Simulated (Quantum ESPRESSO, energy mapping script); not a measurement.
# MnSe: J from the energies of magnetic orders, part 2 of 2

How strongly do the moments of MnSe couple under PBE+U (2 eV), QE, GBRV? The plan is to run several orders and fit a Heisenberg model.

PBE with U = 2 eV on Mn d, ortho-atomic projectors; plane waves, U on orthogonalised atomic orbitals unless named otherwise, collinear spin, no spin–orbit coupling.

So far. Step 3 (Compensated +− start in cell A (4 atoms)): The run ends antiferromagnetic, 764.82 meV a magnetic atom below the parallel order of its cell, a difference that unlike orbital or electronic states can set, not exchange alone. Step 4 (Run 3 (parallel; cell B, 8 atoms)): The run ends ferromagnetic. For each magnetic atom its energy differs from the parallel run of the first cell by 1.81 meV, an error that one common reference would have brought in.

## 5. Compensated +−+− start in cell B (8 atoms)

Level of this step: PBE with U = 2 eV on Mn d, ortho-atomic projectors, GBRV potentials (Quantum ESPRESSO).

This order reverses 2 of the 4 neighbours at 2.56 Å, 2 of the 4 neighbours at 3.61 Å and 4 of the 4 neighbours at 5.11 Å, counted for an average magnetic atom.

Contents of pw.in:

```
&control
  calculation = 'scf'
  prefix = 'pw'
  outdir = './tmp/'
  pseudo_dir = './pseudo/'
  verbosity = 'low'
/
&system
  ibrav = 0
  nat = 8
  ntyp = 3
  ecutwfc = 45
  ecutrho = 360
  nbnd = 61
  occupations = 'smearing'
  smearing = 'fd'
  degauss = 0.00367493
  nspin = 2
  starting_magnetization(1) = 0.3000
  starting_magnetization(2) = -0.3000
/
&electrons
  conv_thr = 2.0e-08
  electron_maxstep = 120
  mixing_beta = 0.3
  mixing_mode = 'plain'
/
ATOMIC_SPECIES
  Mn1 54.9380 Mn.upf
  Mn2 54.9380 Mn.upf
  Se 78.9710 Se.upf
CELL_PARAMETERS angstrom
  -3.61328900 0.00000000 0.00000000
  0.00000000 3.61328900 6.24635600
  0.00000000 3.61328900 -6.24635600
ATOMIC_POSITIONS crystal
  Mn1 0.00000000 0.00000000 0.00000000
  Mn2 0.00000000 0.50000000 0.50000000
  Mn1 0.50000000 0.25000000 0.25000000
  Mn2 0.50000000 0.75000000 0.75000000
  Se 0.50000000 0.37515850 0.62484150
  Se 0.50000000 0.87515850 0.12484150
  Se 0.00000000 0.37484150 0.12515850
  Se 0.00000000 0.87484150 0.62515850
K_POINTS automatic
  8 5 5 0 0 0
HUBBARD {ortho-atomic}
U Mn1-3d 2
U Mn2-3d 2
```

Command:

```console
> OMP_NUM_THREADS=1 mpirun -n 8 pw.x -nk 8 -in pw.in > pw.out
```

Log:

```text
[banner, memory and clock lines left out]
Program PWSCF v.7.5 starts
[...]
unit-cell volume          =    1100.6740 (a.u.)^3
     number of atoms/cell      =            8
[...]
number of electrons       =        84.00
     number of Kohn-Sham states=           61
     kinetic-energy cutoff     =      45.0000  Ry
     charge density cutoff     =     360.0000  Ry
[...]
The total energy is F=E-TS. E is the sum of the following terms:
     one-electron contribution =    -896.24210925 Ry
     hartree contribution      =     475.26784280 Ry
     xc contribution           =    -226.37003402 Ry
     ewald contribution        =    -371.98784740 Ry
     Hubbard energy            =       0.30419841 Ry
     total magnetization       =    -0.01 Bohr mag/cell
     absolute magnetization    =    15.77 Bohr mag/cell
     convergence has been achieved in  17 iterations
[key lines of the parts left out:]
!    total energy              =   -1019.03139072 Ry
the Fermi energy is     8.7555 ev
```

Elapsed: 3.4 min, on 8 MPI ranks of Arm Neoverse V2, shared host; peak memory 2.7 GiB; 27 min of CPU time.

The run ends antiferromagnetic, 438.47 meV a magnetic atom below the parallel order of its cell, a difference that unlike orbital or electronic states can set, not exchange alone (energies taken at zero occupation width, not the printed F).

## 6. Uncompensated +++− start in cell B (8 atoms)

This order reverses 2 of the 4 neighbours at 2.56 Å, 1 of the 4 neighbours at 3.61 Å and 2 of the 4 neighbours at 5.11 Å, counted for an average magnetic atom.

Changes to pw.in since step 5:

```diff
@@ -13,3 +13,3 @@
   ecutrho = 360
-  nbnd = 61
+  nbnd = 66
   occupations = 'smearing'
@@ -37,3 +37,3 @@
   Mn1 0.00000000 0.00000000 0.00000000
-  Mn2 0.00000000 0.50000000 0.50000000
+  Mn1 0.00000000 0.50000000 0.50000000
   Mn1 0.50000000 0.25000000 0.25000000
```

Log:

```text
[banner, memory and clock lines left out]
Program PWSCF v.7.5 starts
[...]
unit-cell volume          =    1100.6740 (a.u.)^3
     number of atoms/cell      =            8
[...]
number of electrons       =        84.00
     number of Kohn-Sham states=           66
     kinetic-energy cutoff     =      45.0000  Ry
     charge density cutoff     =     360.0000  Ry
     scf convergence threshold =      2.0E-08
[...]
estimated scf accuracy    <          7.8E-09 Ry
[...]
one-electron contribution =    -896.67106955 Ry
     hartree contribution      =     475.60904269 Ry
     xc contribution           =    -226.29042312 Ry
     ewald contribution        =    -371.98784740 Ry
     Hubbard energy            =       0.31609197 Ry
     total magnetization       =     7.35 Bohr mag/cell
     absolute magnetization    =    15.28 Bohr mag/cell
     convergence has been achieved in  22 iterations
[...]
[key lines of the parts left out:]
!    total energy              =   -1019.02630648 Ry
```

The job ended after 3.2 min (8 MPI ranks; peak memory 2.4 GiB; 26 min of CPU time).

The run ends ferrimagnetic, 423.46 meV a magnetic atom below the parallel order of its cell, a difference that unlike orbital or electronic states can set, not exchange alone (energies taken at zero occupation width, not the printed F).

## 7. Order 6: parallel, cell C of 8 atoms

A new cell needs its own zero of energy.

This run holds the same structure in another cell (a 3.613 → 5.110 Å, b 7.216 → 5.110 Å, α 119.9 → 110.7°, β 90.0 → 110.7°).

Contents of pw.in:

```
&control
  calculation = 'scf'
  prefix = 'pw'
  outdir = './tmp/'
  pseudo_dir = './pseudo/'
  verbosity = 'low'
/
&system
  ibrav = 0
  nat = 8
  ntyp = 2
  ecutwfc = 45
  ecutrho = 360
  nbnd = 71
  occupations = 'smearing'
  smearing = 'fd'
  degauss = 0.00367493
  nspin = 2
  starting_magnetization(1) = 0.3000
/
&electrons
  conv_thr = 2.0e-08
  electron_maxstep = 120
  mixing_beta = 0.3
  mixing_mode = 'plain'
/
ATOMIC_SPECIES
  Mn 54.9380 Mn.upf
  Se 78.9710 Se.upf
CELL_PARAMETERS angstrom
  3.61328900 3.61328900 0.00000000
  3.61328900 -3.61328900 0.00000000
  -3.61328900 0.00000000 -6.24635600
ATOMIC_POSITIONS crystal
  Mn 0.00000000 0.00000000 0.00000000
  Mn 0.50000000 0.50000000 0.00000000
  Mn 0.50000000 0.00000000 0.00000000
  Mn 0.00000000 0.50000000 0.00000000
  Se 0.87484150 0.87484150 0.24968300
  Se 0.37484150 0.37484150 0.24968300
  Se 0.12515850 0.62515850 0.75031700
  Se 0.62515850 0.12515850 0.75031700
K_POINTS automatic
  6 6 6 0 0 0
HUBBARD {ortho-atomic}
U Mn-3d 2
```

Log:

```text
[banner, memory and clock lines left out]
Program PWSCF v.7.5 starts
[...]
unit-cell volume          =    1100.6740 (a.u.)^3
     number of atoms/cell      =            8
[...]
number of electrons       =        84.00
     number of Kohn-Sham states=           71
     kinetic-energy cutoff     =      45.0000  Ry
     charge density cutoff     =     360.0000  Ry
[...]
The total energy is F=E-TS. E is the sum of the following terms:
     one-electron contribution =    -897.42980648 Ry
     hartree contribution      =     476.42787589 Ry
     xc contribution           =    -226.23942686 Ry
     ewald contribution        =    -371.98784740 Ry
     Hubbard energy            =       0.33127560 Ry
     total magnetization       =    14.08 Bohr mag/cell
     absolute magnetization    =    14.93 Bohr mag/cell
     convergence has been achieved in  18 iterations
[key lines of the parts left out:]
!    total energy              =   -1018.90242269 Ry
the Fermi energy is     8.7487 ev
```

The job ended after 2.2 min (8 MPI ranks; peak memory 2 GiB).

The run ends ferromagnetic. For each magnetic atom its energy differs from the parallel run of the first cell by 3.81 meV, an error that one common reference would have brought in.

## 8. Run 7 (compensated +−+−; cell C, 8 atoms)

This order reverses 2 of the 4 neighbours at 2.56 Å, 4 of the 4 neighbours at 3.61 Å and 0 of the 4 neighbours at 5.11 Å, counted for an average magnetic atom.

Changes to pw.in since step 7:

```diff
@@ -10,6 +10,6 @@
   nat = 8
-  ntyp = 2
+  ntyp = 3
   ecutwfc = 45
   ecutrho = 360
-  nbnd = 71
+  nbnd = 61
   occupations = 'smearing'
@@ -19,2 +19,3 @@
   starting_magnetization(1) = 0.3000
+  starting_magnetization(2) = -0.3000
 /
@@ -27,3 +28,4 @@
 ATOMIC_SPECIES
-  Mn 54.9380 Mn.upf
+  Mn1 54.9380 Mn.upf
+  Mn2 54.9380 Mn.upf
   Se 78.9710 Se.upf
@@ -34,6 +36,6 @@
 ATOMIC_POSITIONS crystal
-  Mn 0.00000000 0.00000000 0.00000000
-  Mn 0.50000000 0.50000000 0.00000000
-  Mn 0.50000000 0.00000000 0.00000000
-  Mn 0.00000000 0.50000000 0.00000000
+  Mn1 0.00000000 0.00000000 0.00000000
+  Mn2 0.50000000 0.50000000 0.00000000
+  Mn1 0.50000000 0.00000000 0.00000000
+  Mn2 0.00000000 0.50000000 0.00000000
   Se 0.87484150 0.87484150 0.24968300
@@ -45,2 +47,3 @@
 HUBBARD {ortho-atomic}
-U Mn-3d 2
+U Mn1-3d 2
+U Mn2-3d 2
```

Log:

```text
[banner, memory and clock lines left out]
Program PWSCF v.7.5 starts
[...]
unit-cell volume          =    1100.6740 (a.u.)^3
     number of atoms/cell      =            8
[...]
number of electrons       =        84.00
     number of Kohn-Sham states=           61
     kinetic-energy cutoff     =      45.0000  Ry
     charge density cutoff     =     360.0000  Ry
[...]
The total energy is F=E-TS. E is the sum of the following terms:
     one-electron contribution =    -895.92969402 Ry
     hartree contribution      =     475.08665025 Ry
     xc contribution           =    -226.49360126 Ry
     ewald contribution        =    -371.98784740 Ry
     Hubbard energy            =       0.27726821 Ry
     total magnetization       =     0.00 Bohr mag/cell
     absolute magnetization    =    16.10 Bohr mag/cell
     convergence has been achieved in  13 iterations
[key lines of the parts left out:]
!    total energy              =   -1019.04735454 Ry
the Fermi energy is     8.5155 ev
```

Wall time 2.2 min (8 MPI ranks); peak memory 2.2 GiB; 18 min of CPU time.

The run ends antiferromagnetic, 500.39 meV a magnetic atom below the parallel order of its cell, a difference that unlike orbital or electronic states can set, not exchange alone.

## 9. Run 8 (uncompensated +++−; cell C, 8 atoms)

This order reverses 2 of the 4 neighbours at 2.56 Å, 2 of the 4 neighbours at 3.61 Å and 0 of the 4 neighbours at 5.11 Å, counted for an average magnetic atom.

Changes to pw.in since step 8:

```diff
@@ -13,3 +13,3 @@
   ecutrho = 360
-  nbnd = 61
+  nbnd = 66
   occupations = 'smearing'
@@ -37,3 +37,3 @@
   Mn1 0.00000000 0.00000000 0.00000000
-  Mn2 0.50000000 0.50000000 0.00000000
+  Mn1 0.50000000 0.50000000 0.00000000
   Mn1 0.50000000 0.00000000 0.00000000
```

Log:

```text
[banner, memory and clock lines left out]
Program PWSCF v.7.5 starts
[...]
unit-cell volume          =    1100.6740 (a.u.)^3
     number of atoms/cell      =            8
[...]
number of electrons       =        84.00
     number of Kohn-Sham states=           66
     kinetic-energy cutoff     =      45.0000  Ry
     charge density cutoff     =     360.0000  Ry
[...]
The total energy is F=E-TS. E is the sum of the following terms:
     one-electron contribution =    -896.43327111 Ry
     hartree contribution      =     475.48191506 Ry
     xc contribution           =    -226.38653199 Ry
     ewald contribution        =    -371.98784740 Ry
     Hubbard energy            =       0.30272747 Ry
     total magnetization       =     8.45 Bohr mag/cell
     absolute magnetization    =    15.78 Bohr mag/cell
     convergence has been achieved in  18 iterations
[key lines of the parts left out:]
!    total energy              =   -1019.02555212 Ry
the Fermi energy is     8.6540 ev
```

It took 2.1 min on 8 MPI ranks; peak memory 2 GiB.

The run ends ferrimagnetic, 422.13 meV a magnetic atom below the parallel order of its cell, a difference that unlike orbital or electronic states can set, not exchange alone (energies taken at zero occupation width, not the printed F).

## 10. Mapping onto a Heisenberg model

Each energy difference is a sum of couplings weighted by the pairs that the order reverses. A few near shells are fitted to the differences by least squares. Energies are those extrapolated to zero occupation width, not the free energies F.

The orders side by side; each is measured from the parallel order in the same cell and on the same mesh:

```tsv
order	atoms	energy (meV a magnetic atom)	moments (μB)	moments kept as typed	opposed neighbours at 2.56, 3.61, 5.11 Å
parallel in cell A	4	0.00	3.30	yes	0, 0, 0
compensated +− in cell A	4	-764.82	3.52	yes	4, 0, 0
parallel in cell B	8	0.00	3.28	yes	0, 0, 0
compensated +−+− in cell B	8	-438.47	3.47	yes	2, 2, 4
uncompensated +++− in cell B	8	-423.46	3.10 to 3.47	yes	2, 1, 2
parallel in cell C	8	0.00	3.24	yes	0, 0, 0
compensated +−+− in cell C	8	-500.39	3.59	yes	2, 4, 0
uncompensated +++− in cell C	8	-422.13	3.20 to 3.58	yes	2, 2, 0
```

Fitted to E = −Σ J e·e over ordered pairs of unit vectors (J > 0 favours parallel moments):

```tsv
pair	distance (Å)	neighbours	J (meV)
Mn–Mn	2.56	4	-95.5
Mn–Mn	3.61	4	-13.9
Mn–Mn	5.11	4	-0.809
```

## 11. Outcome

```yaml
couplings: not to be trusted
```

**Reading.** The warning signs here (some orders are gapless and others have a gap; open shells started apart) can come from unlike orbital states, and these open shells were not started from one set of occupation matrices, so the fitted couplings are not taken as the crystal's.

[Logs and program files are shortened in this print: banners, set-up blocks, solver, clock and traceback lines can be left out without a mark of their own.]

[Logs are printed without paths, hosts, clocks, repeated set-up lines and the standing remarks that a program may print on its own settings, such as how far it seeks lower states.]

[Hosts, paths, dates, database ids (printed as entryN), source tags and the programs' standing remarks are cut or masked in the printed files.]

[Where a cell is said to come from a database of computed structures, the database is the Materials Project.]
